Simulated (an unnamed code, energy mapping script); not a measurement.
# CrI2 monolayer: exchange couplings from total energies, part 3 of 3

Aim: the exchange couplings of CrI2 monolayer from the energies of a few collinear orders, and the ordering temperature that they give.

LDA with U = 2.45 eV on Cr d, ortho-atomic projectors; plane waves, U on orthogonalised atomic orbitals unless named otherwise, collinear spin, no spin–orbit coupling.

So far. Step 9 (Order 6: uncompensated ++−, cell C of 9 atoms): The run ends ferrimagnetic, 1.61 meV a magnetic atom below the parallel order of its cell. Step 10 (Run 7 (parallel; cell D, 9 atoms)): The run ends ferromagnetic. For each magnetic atom its energy differs from the parallel run of the first cell by 0.00 meV, an error that one common reference would have brought in.

## (11) Uncompensated ++− start in cell D (9 atoms)

This order reverses 0 of the 2 neighbours at 3.95 Å, 2.67 of the 4 neighbours at 4.40 Å and 2.67 of the 4 neighbours at 7.11 Å, counted for an average magnetic atom.

input.yaml reads:

```yaml
crystal:
  lattice:
    - [13.207640769, 1.74e-07, 0.0]
    - [-1.769264923, 3.528207039, 0.0]
    - [0.0, 0.0, 18.26583]
  atoms:
    - { symbol: Cr, position: [0.0, 0.0, 0.5], spin: 3.0 }
    - { symbol: Cr, position: [0.333333333, 0.0, 0.5], spin: 3.0 }
    - { symbol: Cr, position: [0.666666667, 0.0, 0.5], spin: -3.0 }
    - { symbol: I, position: [0.083425333, 0.625138, 0.410603] }
    - { symbol: I, position: [0.416758667, 0.625138, 0.410603] }
    - { symbol: I, position: [0.750092, 0.625138, 0.410603] }
    - { symbol: I, position: [0.249908, 0.374862, 0.589397] }
    - { symbol: I, position: [0.583241333, 0.374862, 0.589397] }
    - { symbol: I, position: [0.916574667, 0.374862, 0.589397] }
magnetization:
  spin_polarized: true
kpoints:
  mp_grid: { grid: [3, 9, 1] }
hamiltonian:
  xc: lda
  hubbard:
    sites:
      - { species: Cr, l: d, u_eff: 2.45 }
      - { site: 0, l: d, u_eff: 2.45, starting_ns: [{ spin: up, occupation_matrix: cr1_major }, { spin: down, occupation_matrix: cr1_minor }] }
      - { site: 1, l: d, u_eff: 2.45, starting_ns: [{ spin: up, occupation_matrix: cr1_major }, { spin: down, occupation_matrix: cr1_minor }] }
      - { site: 2, l: d, u_eff: 2.45, starting_ns: [{ spin: up, occupation_matrix: cr1_minor }, { spin: down, occupation_matrix: cr1_major }] }
    projectors: ortho-atomic
    occupation_matrices:
      cr1_major:
        matrix:
          - [0.994, -0.001, -0.001, 0.0, 0.0]
          - [-0.001, 0.909, 0.158, -0.083, 0.067]
          - [-0.001, 0.158, 0.673, 0.172, -0.126]
          - [0.0, -0.083, 0.172, 0.902, 0.066]
          - [0.0, 0.067, -0.126, 0.066, 0.941]
      cr1_minor:
        matrix:
          - [0.036, 0.006, 0.003, 0.002, 0.002]
          - [0.006, 0.071, -0.039, 0.018, -0.028]
          - [0.003, -0.039, 0.129, -0.054, 0.033]
          - [0.002, 0.018, -0.054, 0.067, -0.012]
          - [0.002, -0.028, 0.033, -0.012, 0.06]
scf:
  occupations: { method: fermi_dirac, width: 0.03 }
output:
  eigenvalues: true
```

On the command line:

```bash
dft run input.yaml --threads 4 --pin off --max-ram 8192MiB --backend cpu --events-out ev --progress --plain --runs-dir out
```

Numbers of over 12 decimals in the logs are rounded to 6 here.

Log:

```text
[...]
Crystal: 9 atoms, lattice volume = 851.175 Å³
Basis set: ecut = 420 eV, 16677 PW (Γ)
Bands: 92, of which v1, the nominal top of the filled ones, is band 72 counted from 1 (71 counted from 0)
Symmetry: 2 space group operations
k-points: 14 of 27
[...]
Starting moments: Σ|m| = 9 μB on 3 of 9 sites
[...]
k-point 1 ↑: bands = [... 68 lower, -2.6253, -2.5654, -2.4544, -2.2090, -1.7401, -1.6620, -0.2196, -0.2017, ... 16 higher]
  k-point 2 ↑: bands = [... 68 lower, -2.6573, -2.5665, -2.4775, -2.2126, -1.7783, -1.7228, -0.4716, -0.4603, ... 16 higher]
  k-point 13 ↓: bands = [... 68 lower, -2.1657, -1.8455, -0.2167, 1.4572, 1.5719, 1.9504, 1.9980, 2.0918, ... 16 higher]
Occupation matrices written to <dir>
[key lines of the parts left out:]
SCF converged after 16 iterations
Magnetization: 4.0000 μB (74.0000 up, 70.0000 down)
Free energy (F): -54101.765314 eV
Fermi energy:    -1.057672 eV
```

Run time: 81 s. Hardware: 4 threads of Arm Neoverse V2, shared host; peak memory 3 GiB; 5.2 min of CPU time.

The run ends ferrimagnetic, 2.73 meV a magnetic atom below the parallel order of its cell.

## (12) Run 9 (parallel; cell E, 9 atoms)

A new cell needs its own zero of energy.

This run holds the same structure in another cell (a 13.208 → 7.109 Å, b 3.947 → 11.841 Å, γ 116.6 → 33.6°).

input.yaml reads:

```yaml
crystal:
  lattice:
    - [0.864017077, 7.056414136, 0.0]
    - [-5.307794769, 10.584621117, 0.0]
    - [0.0, 0.0, 18.26583]
  atoms:
    - { symbol: Cr, position: [0.0, 0.0, 0.5], spin: 3.0 }
    - { symbol: Cr, position: [0.0, 0.333333333, 0.5], spin: 3.0 }
    - { symbol: Cr, position: [0.0, 0.666666667, 0.5], spin: 3.0 }
    - { symbol: I, position: [0.250276, 0.041528667, 0.410603] }
    - { symbol: I, position: [0.250276, 0.374862, 0.410603] }
    - { symbol: I, position: [0.250276, 0.708195333, 0.410603] }
    - { symbol: I, position: [0.749724, 0.625138, 0.589397] }
    - { symbol: I, position: [0.749724, 0.958471333, 0.589397] }
    - { symbol: I, position: [0.749724, 0.291804667, 0.589397] }
magnetization:
  spin_polarized: true
kpoints:
  mp_grid: { grid: [8, 4, 1] }
hamiltonian:
  xc: lda
  hubbard:
    sites:
      - { species: Cr, l: d, u_eff: 2.45 }
      - { site: 0, l: d, u_eff: 2.45, starting_ns: [{ spin: up, occupation_matrix: cr1_major }, { spin: down, occupation_matrix: cr1_minor }] }
      - { site: 1, l: d, u_eff: 2.45, starting_ns: [{ spin: up, occupation_matrix: cr1_major }, { spin: down, occupation_matrix: cr1_minor }] }
      - { site: 2, l: d, u_eff: 2.45, starting_ns: [{ spin: up, occupation_matrix: cr1_major }, { spin: down, occupation_matrix: cr1_minor }] }
    projectors: ortho-atomic
    occupation_matrices:
      cr1_major:
        matrix:
          - [0.994, -0.001, -0.001, 0.0, 0.0]
          - [-0.001, 0.909, 0.158, -0.083, 0.067]
          - [-0.001, 0.158, 0.673, 0.172, -0.126]
          - [0.0, -0.083, 0.172, 0.902, 0.066]
          - [0.0, 0.067, -0.126, 0.066, 0.941]
      cr1_minor:
        matrix:
          - [0.036, 0.006, 0.003, 0.002, 0.002]
          - [0.006, 0.071, -0.039, 0.018, -0.028]
          - [0.003, -0.039, 0.129, -0.054, 0.033]
          - [0.002, 0.018, -0.054, 0.067, -0.012]
          - [0.002, -0.028, 0.033, -0.012, 0.06]
scf:
  occupations: { method: fermi_dirac, width: 0.03 }
output:
  eigenvalues: true
```

Log:

```text
[...]
Crystal: 9 atoms, lattice volume = 851.175 Å³
Basis set: ecut = 420 eV, 16579 PW (Γ)
Bands: 92, of which v1, the nominal top of the filled ones, is band 72 counted from 1 (71 counted from 0)
Symmetry: 6 space group operations
k-points: 18 of 32
[...]
Starting moments: Σ|m| = 9 μB on 3 of 9 sites
[...]
k-point 1 ↑: bands = [... 68 lower, -2.9320, -2.8647, -2.7912, -2.6849, -2.5728, -2.5054, -2.1547, -1.7335, ... 16 higher]
  k-point 2 ↑: bands = [... 68 lower, -2.9819, -2.9819, -2.8757, -2.6110, -2.6110, -2.3863, -2.3863, -1.8134, ... 16 higher]
  k-point 17 ↓: bands = [... 68 lower, 1.6966, 1.9134, 1.9134, 2.0268, 2.1508, 2.1508, 2.2944, 2.4480, ... 16 higher]
Occupation matrices written to <dir>
[key lines of the parts left out:]
SCF converged after 14 iterations
Magnetization: 12.0000 μB (78.0000 up, 66.0000 down)
Free energy (F): -54101.757100 eV
Fermi energy:    -0.929167 eV
```

It took 96 s on 4 threads; peak memory 3.4 GiB; 6.2 min of CPU time.

The run ends ferromagnetic. For each magnetic atom its energy differs from the parallel run of the first cell by 0.00 meV, an error that one common reference would have brought in.

## (13) Uncompensated ++− start in cell E (9 atoms)

This order reverses 1.33 of the 2 neighbours at 3.95 Å, 2.67 of the 4 neighbours at 4.40 Å and 0 of the 4 neighbours at 7.11 Å, counted for an average magnetic atom.

Edit input.yaml of step 12 so:

```diff
@@ -8,3 +8,3 @@
     - { symbol: Cr, position: [0.0, 0.333333333, 0.5], spin: 3.0 }
-    - { symbol: Cr, position: [0.0, 0.666666667, 0.5], spin: 3.0 }
+    - { symbol: Cr, position: [0.0, 0.666666667, 0.5], spin: -3.0 }
     - { symbol: I, position: [0.250276, 0.041528667, 0.410603] }
@@ -26,3 +26,3 @@
       - { site: 1, l: d, u_eff: 2.45, starting_ns: [{ spin: up, occupation_matrix: cr1_major }, { spin: down, occupation_matrix: cr1_minor }] }
-      - { site: 2, l: d, u_eff: 2.45, starting_ns: [{ spin: up, occupation_matrix: cr1_major }, { spin: down, occupation_matrix: cr1_minor }] }
+      - { site: 2, l: d, u_eff: 2.45, starting_ns: [{ spin: up, occupation_matrix: cr1_minor }, { spin: down, occupation_matrix: cr1_major }] }
     projectors: ortho-atomic
```

Log:

```text
[...]
Crystal: 9 atoms, lattice volume = 851.175 Å³
Basis set: ecut = 420 eV, 16579 PW (Γ)
Bands: 92, of which v1, the nominal top of the filled ones, is band 72 counted from 1 (71 counted from 0)
Symmetry: 2 space group operations
k-points: 18 of 32
[...]
Starting moments: Σ|m| = 9 μB on 3 of 9 sites
[...]
k-point 1 ↑: bands = [... 68 lower, -2.8086, -2.5334, -2.4763, -2.1925, -1.8339, -1.7633, -0.3628, -0.1164, ... 16 higher]
  k-point 2 ↑: bands = [... 68 lower, -2.7960, -2.5879, -2.5026, -2.3595, -1.8094, -1.6865, -0.3985, -0.1840, ... 16 higher]
  k-point 17 ↓: bands = [... 68 lower, -2.3627, -1.8655, -0.2926, 1.6883, 1.7091, 1.9003, 1.9629, 2.1347, ... 16 higher]
Occupation matrices written to <dir>
[key lines of the parts left out:]
SCF converged after 14 iterations
Magnetization: 4.0000 μB (74.0000 up, 70.0000 down)
Free energy (F): -54101.766261 eV
Fermi energy:    -1.023428 eV
```

Elapsed: 93 s, on 4 threads; peak memory 3.4 GiB.

The run ends ferrimagnetic, 3.05 meV a magnetic atom below the parallel order of its cell.

## (14) From energies to couplings

Each energy difference is a sum of couplings weighted by the pairs that the order reverses. A few near shells are fitted to the differences by least squares. Energies are those extrapolated to zero occupation width, not the free energies F.

The orders side by side; each is measured from the parallel order in the same cell and on the same mesh:

```
                      order  atoms  energy (meV a magnetic atom)  moments (μB)  moments kept as typed  opposed neighbours at 3.95, 4.40, 7.11 Å
         parallel in cell A      6                          0.00          3.72                    yes                                   0, 0, 0
   compensated +− in cell A      6                          0.76          3.70                    yes                                   2, 2, 2
         parallel in cell B      6                          0.00          3.72                    yes                                   0, 0, 0
   compensated +− in cell B      6                         -5.37          3.71                    yes                                   0, 4, 4
         parallel in cell C      9                          0.00          3.72                    yes                                   0, 0, 0
uncompensated ++− in cell C      9                         -1.61  3.70 to 3.71                    yes                          1.33, 1.33, 2.67
         parallel in cell D      9                          0.00          3.72                    yes                                   0, 0, 0
uncompensated ++− in cell D      9                         -2.73  3.71 to 3.71                    yes                             0, 2.67, 2.67
         parallel in cell E      9                          0.00          3.72                    yes                                   0, 0, 0
uncompensated ++− in cell E      9                         -3.05  3.70 to 3.71                    yes                             1.33, 2.67, 0
```

Couplings from the energies, with E = −Σ J e·e over ordered pairs:

```
 pair  distance (Å)  neighbours  J (meV)
Cr–Cr          3.95           2    0.493
Cr–Cr          4.40           4   -0.692
Cr–Cr          7.11           4   0.0507
```

Limits of this fit: it misses the energies by up to 1.4 meV, so no temperature is drawn.

## (15) Summary of results

- lowest order tried: compensated +− in cell B
- largest fitted value, Cr–Cr at 4.40 Å: -0.692 meV

What this shows: Of the orders tried, CrI2 monolayer prefers the order “compensated +− in cell B” under LDA+U (2.45 eV), with 0 of 2 neighbours at 3.95 Å, 4 of 4 neighbours at 4.40 Å and 4 of 4 neighbours at 7.11 Å opposed. The largest fitted coupling is the Cr–Cr pair at 4.40 Å, antiferromagnetic at -0.69 meV. The orders also reverse pairs at 7.89 Å, which are not fitted, so the fitted values hold their part too. With 5 differences for 3 couplings the fit misses by 1.4 meV at most, which is not small: farther shells, terms beyond the Heisenberg form or the mesh can cause that. In the fitted orders moments change by up to 0.57 % against the parallel run of the same cell, so their size stays put. The program narrowed the symmetry for the carried occupation matrices. Where that marks an ordered orbital filling, bonds of one length need not share one coupling; each fitted J is a mean over the bonds that the orders reverse.

[Logs and program files are shortened in this print: banners, set-up blocks, solver, clock and traceback lines can be left out without a mark of their own.]

[Logs are printed without paths, hosts, clocks, repeated set-up lines and the standing remarks that a program may print on its own settings, such as how far it seeks lower states.]

[Hosts, paths, dates, database ids (printed as entryN), source tags and the programs' standing remarks are cut or masked in the printed files.]

[Where a cell is said to come from a database of computed structures, the database is the Materials Project.]
